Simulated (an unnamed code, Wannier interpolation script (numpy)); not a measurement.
## AgPt: Hall response under strain

Aim: follow the Hall conductivities of AgPt as the cell is strained.

Program: the unnamed code. Level of theory: LDA, plane waves, spinors with spin–orbit coupling; Wannier interpolation. Results are calculated unless marked as measured.

## 1. Set-up

It takes space group P-6m2 (No. 187, hexagonal). The conventional cell has a = 2.783 Å, b = 2.783 Å, c = 4.795 Å, α = 90.00°, β = 90.00°, γ = 120.00°. Nearest to Ag lie 6 Ag at 2.78 Å and 6 Pt at 2.89 Å. Pt has 6 Pt at 2.78 Å and 6 Ag at 2.89 Å nearest. Farther neighbours are not listed.

The cell is taken from the Materials Project. The cell comes from a database of computed structures and need not be a phase that has been made.

## 2. Self-consistent run, the unnamed code

A spin Hall current needs spin–orbit coupling here, so the states are spinors from the start. The run fixes the density and the energy scale for the windows of the Wannier step. A path through the zone is solved too, as a test for the model.

input.yaml reads:

```yaml
crystal:
  lattice:
    - [2.783046805, 0.0, 0.0]
    - [-1.3915234025, 2.4101892331, 0.0]
    - [0.0, 0.0, 4.79510668]
  atoms:
    - { symbol: Ag, position: [0.0, 0.0, 0.5] }
    - { symbol: Pt, position: [0.66666667, 0.33333333, 0.0] }
kpoints:
  mp_grid: { grid: [9, 9, 5] }
  band_path:
    path:
      - [0.0, 0.0, 0.0]
      - [0.5, 0.0, 0.0]
      - [0.3333333333, 0.3333333333, 0.0]
      - [0.0, 0.0, 0.0]
      - [0.0, 0.0, 0.5]
      - [0.5, 0.0, 0.5]
    npoints: 15
scf:
  occupations: { method: fermi_dirac, width: 0.05 }
  n_extra_bands: 17
  max_iter: 120
hamiltonian:
  xc: lda
magnetization:
  noncollinear: true
  spin_orbit: true
output:
  write_bands: true
  eigenvalues: true
checkpoint:
  write: ck
```

On the command line:

```bash
> dft run input.yaml --threads 2 --pin off --max-ram 5120MiB --backend cpu --events-out ev --progress --plain --runs-dir out
```

Numbers of over 12 decimals in the logs are rounded to 6 here.

Log:

```text
scf.n_extra_bands = 17 over 37 filled bands (N_el = 37.0): the run solves 54 bands
Engine: dft, aarch64-unknown-linux-gnu
Pseudopotentials: kind: paw_fr
Pseudopotential: Ag, paw_fr, valence charge 19, recommended cutoff 420 eV (normal), Ag.paw#standard-fr
Pseudopotential: Pt, paw_fr, valence charge 18, recommended cutoff 420 eV (normal), Pt.paw#standard-fr
Functional definition: SPW92
[...]
k-point 0: bands = [... 33 lower, 17.0322, 18.5521, 18.5521, 18.8469, 18.8469, 19.2513, 19.2513, 23.7230, ... 13 higher]
  k-point 1: bands = [... 33 lower, 17.1293, 17.4751, 17.4751, 18.6467, 18.6467, 19.2075, 19.2586, 25.5648, ... 13 higher]
  k-point 2: bands = [... 33 lower, 16.7820, 17.2984, 17.2984, 18.6059, 18.6059, 19.1803, 19.2139, 28.9088, ... 13 higher]
  k-point 35: bands = [... 33 lower, 17.8523, 18.7856, 18.8124, 23.9978, 24.0889, 25.3693, 25.5798, 25.6901, ... 13 higher]
[key lines of the parts left out:]
SCF converged after 9 iterations
Magnetization: |M| = 0.0000 μB,  M = (+0.0000, +0.0000, +0.0000) μB
Free energy (F): -19738.726191 eV
Fermi energy:    19.479867 eV
```

Elapsed: 19 s, on 2 threads of Arm Neoverse V1, shared host; peak memory 0.48 GiB; 38 s of CPU time.

Numbers from this step:

* Fermi energy: 19.48 eV

The run, held to time reversal, converged; its Fermi energy lies at 19.48 eV on this program's zero.

## 3. The Wannier set

Hall sums need up to millions of k-points, far too many to solve directly. Wannier functions carry the Hamiltonian from a coarse mesh to any point. States in the frozen window are kept exactly on the mesh, and the wide outer window gives the s and p orbitals states to project on.

Trial orbitals: Ag 5s, Ag 5p, Ag 4d, Pt 6s, Pt 6p and Pt 5d (36 spinor functions). The windows are counted from the Fermi energy of the run before: outer to 39.0 eV above it, frozen to 3.0 eV.

input.yaml, the sections that differ from step 2:

```yaml
kpoints:
  mp_grid: { grid: [9, 9, 5] }
checkpoint:
  read: ck
output:
  wannier:
    kmesh: [6, 6, 3]
    projections:
      - { species: Ag, l: s, shell: 5 }
      - { species: Ag, l: p, shell: 5 }
      - { species: Ag, l: d, shell: 4 }
      - { species: Pt, l: s, shell: 6 }
      - { species: Pt, l: p, shell: 6 }
      - { species: Pt, l: d, shell: 5 }
    seedname: w
    disentanglement:
      window: [10.52, 58.53]
      frozen_window: [10.52, 22.48]
      conv_tol: 1.0e-07
      mix: 0.5
    minimise: true
    conv_tol: 1.0e-05
    max_iter: 1500
    write_tb: true
# crystal, scf, hamiltonian, magnetization: as in step 2
```

Log:

```text
Ag: the file doesn't list 5p, so it is added from the neutral free atom; the dataset's partial waves leave at most 1.1e-2 of an orbital's norm unspanned inside its sphere
Pt: the file doesn't list 6p, so it is added from the neutral free atom; the dataset's partial waves leave at most 1.5e-2 of an orbital's norm unspanned inside its sphere
[...]
Crystal: 2 atoms, lattice volume = 32.164 Å³
[...]
WARN: <dir> 1622 periodic images of 1608 elements of H(R) lie 4.88e-4 to 1.95e-3 Å beyond their element's nearest image, near the 9.77e-4 Å window within which an element is shared among its images; whether they share it moves the interpolated H(k) by 2.5e-2 eV (Frobenius norm, root mean square over the Brillouin zone); at the model's own mesh points H(k) does not change
[key lines of the parts left out:]
SCF converged after 3 iterations
Magnetization: |M| = 0.0000 μB,  M = (+0.0000, +0.0000, +0.0000) μB
Free energy (F): -19738.726191 eV
Fermi energy:    19.479855 eV
```

It took 71 s on 2 threads; peak memory 0.94 GiB; 2.3 min of CPU time.

Read from the output:

```yaml
gauge_invariant_spread: 27.25 Å²
total_spread: 34.60 Å²
line_searches_of_the_spread: 65
subspace_iterations: 277
mean_miss_of_frozen_states_between_mesh_points: 0.004058 eV
```

## 4. Berry-phase sums

Now the model is summed over the zone. Several meshes show the convergence; the finer ones use the symmetry of the state to skip equivalent points.

A script picks the subspace from the projections, lowers the spread by a short descent, and takes spin and orbital operators from the orthonormalised projections. Pairs of states closer than 0.02 eV are damped in the spin and orbital sums (the key broadening serves the optics alone). Meshes are rounded to multiples of the Wannier mesh, and the results are averaged over the point group, which imposes its zeros and equalities. The tops of the windows are set anew from the energies on the Wannier mesh. 

berry.in reads:

```
seed = w
model = projections
fermi_energy = 19.47987
temperature = 300
threads = 2
electrons = 21
meshes = 24 24 12  48 48 24  72 72 36
reduce_mesh = true
outer_window = 10.52 57.64
frozen_window = 10.52 22.48
subspace_iterations = 15
spread_steps = 150
start = atomic
broadening = 0.05
plane = -0.5 -0.5 -0.0  1 0 0  0 1 0
plane_points = 61
node_window = 0.2
node_mesh = 14
bands_file = bands.tsv
path = 0 0 0  0.5 0 0  0.33333333 0.33333333 0  0 0 0  0 0 0.5  0.5 0 0.5
check_window = 1.5
```

On the command line:

```bash
> python berry.py berry.in
```

Log:

```text
Wannier interpolation of Berry-phase quantities

 bands 86, functions 36, k-points 108 (6 6 3), neighbours 8
 states in the outer window: 62 to 69; frozen: 20 to 24
 subspace: Omega_I = 27.7962 A^2 after 15 iterations; least singular value of the projections 7.70e-02; spread descent 150 steps; share on the trial orbitals 0.9905
 total spread 36.0188 A^2
   n      centre (A)                     spread (A^2)
   1    0.3223   -0.4708    2.7080     1.0884
   2   -0.2874   -0.4620    2.7441     1.0782
   3    0.0775   -0.3610    1.9334     1.0235
   4   -0.1100   -0.3755    1.9385     1.0455
   5   -0.6009   -0.3064    2.5677     1.1634
   6    0.6245   -0.2833    2.5479     1.1503
[...]
sums are averaged over 24 operations of the point group (12 with time reversal)
 Fermi level of the model for 21 electrons at 300 K: 19.5064 eV (+27 meV from the typed one)

 bands on the path within 1.5 eV of the Fermi level: miss against the run's own, r.m.s. 7.9 meV, largest 33 meV (684 levels)
 model ready after 36 s

 anomalous Hall conductivity at the Fermi level (S/cm)
   mesh            T = 0: yz          zx          xy    |  T: yz          zx          xy       seconds   points summed
   24   24   12          0.0         0.0         0.0  |         0.0         0.0         0.0      10.4      6912
   48   48   24          0.0         0.0         0.0  |         0.0         0.0         0.0       8.3      5400
   72   72   36          0.0         0.0         0.0  |         0.0         0.0         0.0      21.7     14364
 mesh 24 24 12: spin Hall z:xy x:yz y:zx    1036.7     873.6    1132.8; orbital    2370.6   -1862.0    -608.4; Nernst   0.000   0.000   0.000
 mesh 48 48 24: spin Hall z:xy x:yz y:zx    1207.2     899.4    1156.8; orbital    2377.7   -1870.5    -622.0; Nernst   0.000   0.000   0.000
 mesh 72 72 36: spin Hall z:xy x:yz y:zx    1107.1     948.6    1164.9; orbital    2290.4   -1853.7    -619.5; Nernst   0.000   0.000   0.000
 largest part removed by the averaging on the shifted mesh 24 24 12 (noise of model and mesh): ahc 10, shc 385, ohc 79

 at the Fermi level, T = 300 K: states below 20.997, density of states 0.912 /eV a cell
[...]
plasma energies xx yy zz (eV):    6.805    6.805    4.657
[...]
spin Hall conductivity ((hbar/e) S/cm); rows current, columns field
   x         0.0        0.0        0.0
             0.0        0.0      948.6
             0.0    -1164.9        0.0
   y         0.0        0.0     -948.6
             0.0        0.0        0.0
          1164.9        0.0        0.0
   z         0.0     1107.1        0.0
         -1107.1        0.0        0.0
             0.0        0.0        0.0
 orbital (atom-centred) Hall conductivity ((hbar/e) S/cm); rows current, columns field
   x         0.0        0.0        0.0
             0.0        0.0    -1853.7
             0.0      619.5        0.0
   y         0.0        0.0     1853.7
             0.0        0.0        0.0
          -619.5        0.0        0.0
   z         0.0     2290.4        0.0
         -2290.4        0.0        0.0
             0.0        0.0        0.0
[...]
curvature map on 61 x 61 points: largest |Omega| x y z (A^2)      513.3     7252.7      445.4

 touching points of neighbouring bands within 0.2 eV: 6 found (3 s; the search isn't exhaustive)
    k (fractional)              lower band  E-EF (eV)  Chern number
   0.2952   0.0090  -0.4915       23      -0.195 line or unresolved
   0.1300   0.2555   0.0044       21       0.043 line or unresolved
   0.3713  -0.2092   0.0054       21      -0.126 line or unresolved
   0.3514  -0.0001   0.0028       21      -0.135 line or unresolved
  -0.1584   0.3854   0.0013       21       0.054 line or unresolved
   0.3700  -0.3477   0.4980       23       0.192 line or unresolved

 done after 86 s
```

Elapsed: 87 s, on 2 threads; peak memory 0.54 GiB; 2.2 min of CPU time.

Counting electrons on the dense mesh moves the Fermi energy by +27 meV from the typed one; the mesh and smearing of the self-consistent run and the miss of the model all enter. All sums of the script use the moved value.

The model follows the run's bands within 1.5 eV of the Fermi energy to 7.9 meV r.m.s. and 33 meV at worst, inside the 50 and 400 meV that were set as limits.

On the meshes from coarse to fine the spin Hall component z:xy at 300 K reads 1037, 1207 and 1107 (hbar/e) S/cm. The last step changes it by about 9 %.

T = 300 K, mesh [72, 72, 36]. The spin Hall conductivity by shift of the Fermi energy, zero at the neutral filling; values in (hbar/e) S/cm:

```
shift of the Fermi energy (eV)   z:xy  x:yz   y:zx
                         -1.50   -308  -470    280
                         -1.40  -77.1  -174    272
                         -1.35   69.3   -53    350
                         -1.25    513   330    415
                         -1.20    670   675    314
                         -1.10    767  1424   27.1
                         -1.00    301  1028  -28.2
                         -0.95    -56   445   81.9
                         -0.85   -323   419    579
                         -0.75   31.6   664    705
                         -0.70    352   751    701
                         -0.60    794  1026    675
                         -0.55    965   975    659
                         -0.45   1096  1056    625
                         -0.35   1308  1115    778
                         -0.30   1191  1097    879
                         -0.20   1328  1101    999
                         -0.10   1062  1050   1132
                         -0.05   1167  1025   1142
                          0.00   1107   949   1165
                          0.05    943   972   1190
                          0.10    976   964   1167
                          0.20    930   907   1131
                          0.30    965   826   1057
                          0.35    971   820   1044
                          0.45    956   768   1000
                          0.55   1079   685    873
                          0.60    882   674    752
                          0.70    639   523    630
                          0.75    490   510    604
                          0.85    296   430    560
                          0.95    126   372    545
                          1.00   84.1   329    515
                          1.10  -34.9   291    541
                          1.20  -50.6   224    505
                          1.25  -76.2   208    490
                          1.35    -95   139    459
                          1.40  -64.7   118    414
                          1.50   -146  90.9    427
```

## 5. The state with spin–orbit coupling, the unnamed code

The cell is changed (axial strain -0.040, counted from the unstrained cell), and the chain is run anew.

The cell differs from the one that the last finished run ended in (a 2.783 → 2.840 Å, b 2.783 → 2.840 Å, c 4.795 → 4.603 Å).

input.yaml, the sections that differ from step 3:

```yaml
crystal:
  lattice:
    - [2.84043525, 0.0, 0.0]
    - [-1.42021763, 2.45988909, 0.0]
    - [0.0, 0.0, 4.60330241]
  atoms:
    - { symbol: Ag, position: [0.0, 0.0, 0.5] }
    - { symbol: Pt, position: [0.66666667, 0.33333333, 0.0] }
kpoints:
  mp_grid: { grid: [8, 8, 5] }
  band_path:
    path:
      - [0.0, 0.0, 0.0]
      - [0.4999999993, -3.0e-10, 0.0]
      - [0.3333333329, 0.3333333335, 0.0]
      - [0.0, 0.0, 0.0]
      - [0.0, 0.0, 0.5]
      - [0.4999999993, -3.0e-10, 0.5]
    npoints: 15
output:
  write_bands: true
  eigenvalues: true
checkpoint:
  write: ck
# scf, hamiltonian, magnetization: as in step 3
```

On the command line:

```bash
> dft run input.yaml --threads 2 --pin off --max-ram 5120MiB --backend cpu --events-out ev --progress --plain --runs-dir out
```

Log:

```text
[...]
Crystal: 2 atoms, lattice volume = 32.164 Å³
Basis set: ecut = 420 eV, 615 PW (Γ)
Bands: 54, of which v1, the nominal top of the filled ones, is band 37 counted from 1 (36 counted from 0)
Symmetry: 12 space group operations + 12 with time reversal
[...]
k-points: 30 of 320 (time reversal used)
Projection manifold: j_resolved (fully-relativistic pseudo-atomic orbitals)
[...]
k-point 0: bands = [... 33 lower, 17.1103, 18.4656, 18.4656, 19.1318, 19.1318, 19.2995, 19.2995, 24.5499, ... 13 higher]
  k-point 1: bands = [... 33 lower, 17.2234, 17.7649, 17.7649, 18.6085, 18.6085, 19.0685, 19.1530, 26.5467, ... 13 higher]
  k-point 2: bands = [... 33 lower, 16.8760, 17.4611, 17.4611, 18.5190, 18.5190, 19.0321, 19.0899, 30.1391, ... 13 higher]
  k-point 29: bands = [... 33 lower, 17.9405, 18.7827, 18.8679, 23.0637, 23.1194, 24.1212, 24.2540, 25.1485, ... 13 higher]
[key lines of the parts left out:]
SCF converged after 9 iterations
Magnetization: |M| = 0.0000 μB,  M = (+0.0000, +0.0000, +0.0000) μB
Free energy (F): -19738.653072 eV
Fermi energy:    19.437932 eV
```

Elapsed: 15 s, on 2 threads; peak memory 0.5 GiB; 29 s of CPU time.

Read from the output:

| Quantity | Value |
| --- | --- |
| Fermi energy | 19.44 eV |

The run, held to time reversal, converged; its Fermi energy lies at 19.44 eV on this program's zero.

## 6. The Wannier set

The Wannier step is made anew for this run.

Trial orbitals: Ag 5s, Ag 5p, Ag 4d, Pt 6s, Pt 6p and Pt 5d (36 spinor functions). The windows are counted from the Fermi energy of the run before: outer to 39.0 eV above it, frozen to 3.0 eV.

input.yaml, the sections that differ from step 5:

```yaml
kpoints:
  mp_grid: { grid: [8, 8, 5] }
checkpoint:
  read: ck
output:
  wannier:
    kmesh: [6, 6, 3]
    projections:
      - { species: Ag, l: s, shell: 5 }
      - { species: Ag, l: p, shell: 5 }
      - { species: Ag, l: d, shell: 4 }
      - { species: Pt, l: s, shell: 6 }
      - { species: Pt, l: p, shell: 6 }
      - { species: Pt, l: d, shell: 5 }
    seedname: w
    disentanglement:
      window: [10.54, 58.49]
      frozen_window: [10.54, 22.44]
      conv_tol: 1.0e-07
      mix: 1.0
    minimise: true
    conv_tol: 1.0e-05
    max_iter: 1500
    write_tb: true
# crystal, scf, hamiltonian, magnetization: as in step 5
```

Log:

```text
[...]
Crystal: 2 atoms, lattice volume = 32.164 Å³
Basis set: ecut = 420 eV, 615 PW (Γ)
Bands: 54, of which v1, the nominal top of the filled ones, is band 37 counted from 1 (36 counted from 0)
Symmetry: 12 space group operations + 12 with time reversal
[...]
k-points: 30 of 320 (time reversal used)
Projection manifold: j_resolved (fully-relativistic pseudo-atomic orbitals)
[...]
k-point 1: bands = [... 33 lower, 17.2234, 17.7649, 17.7649, 18.6085, 18.6085, 19.0685, 19.1531, 26.5467, ... 13 higher]
  k-point 2: bands = [... 33 lower, 16.8760, 17.4611, 17.4611, 18.5190, 18.5190, 19.0321, 19.0899, 30.1391, ... 13 higher]
  k-point 29: bands = [... 33 lower, 17.9405, 18.7827, 18.8679, 23.0637, 23.1194, 24.1212, 24.2540, 25.1485, ... 13 higher]
[...]
[key lines of the parts left out:]
SCF converged after 3 iterations
Magnetization: |M| = 0.0000 μB,  M = (+0.0000, +0.0000, +0.0000) μB
Free energy (F): -19738.653072 eV
Fermi energy:    19.437939 eV
```

Run time: 58 s. Hardware: 2 threads; peak memory 0.94 GiB; 1.8 min of CPU time.

Numbers from this step:

```yaml
gauge_invariant_spread: 27.32 Å²
total_spread: 34.90 Å²
line_searches_of_the_spread: 85
subspace_iterations: 72
mean_miss_of_frozen_states_between_mesh_points: 0.003721 eV
```

The run warns that some states missed the solver's threshold; the test on the path below shows whether that reached the model.

[end of part 1 of 2]

[Logs and program files are shortened in this print: banners, set-up blocks, solver, clock and traceback lines can be left out without a mark of their own.]

[Logs are printed without paths, hosts, clocks, repeated set-up lines and the standing remarks that a program may print on its own settings, such as how far it seeks lower states.]

[Hosts, paths, dates, database ids (printed as entryN), source tags and the programs' standing remarks are cut or masked in the printed files.]

[Where a cell is said to come from a database of computed structures, the database is the Materials Project.]

[Lattice constants of own cells that a recipe calls measured were typed without a cited source.]
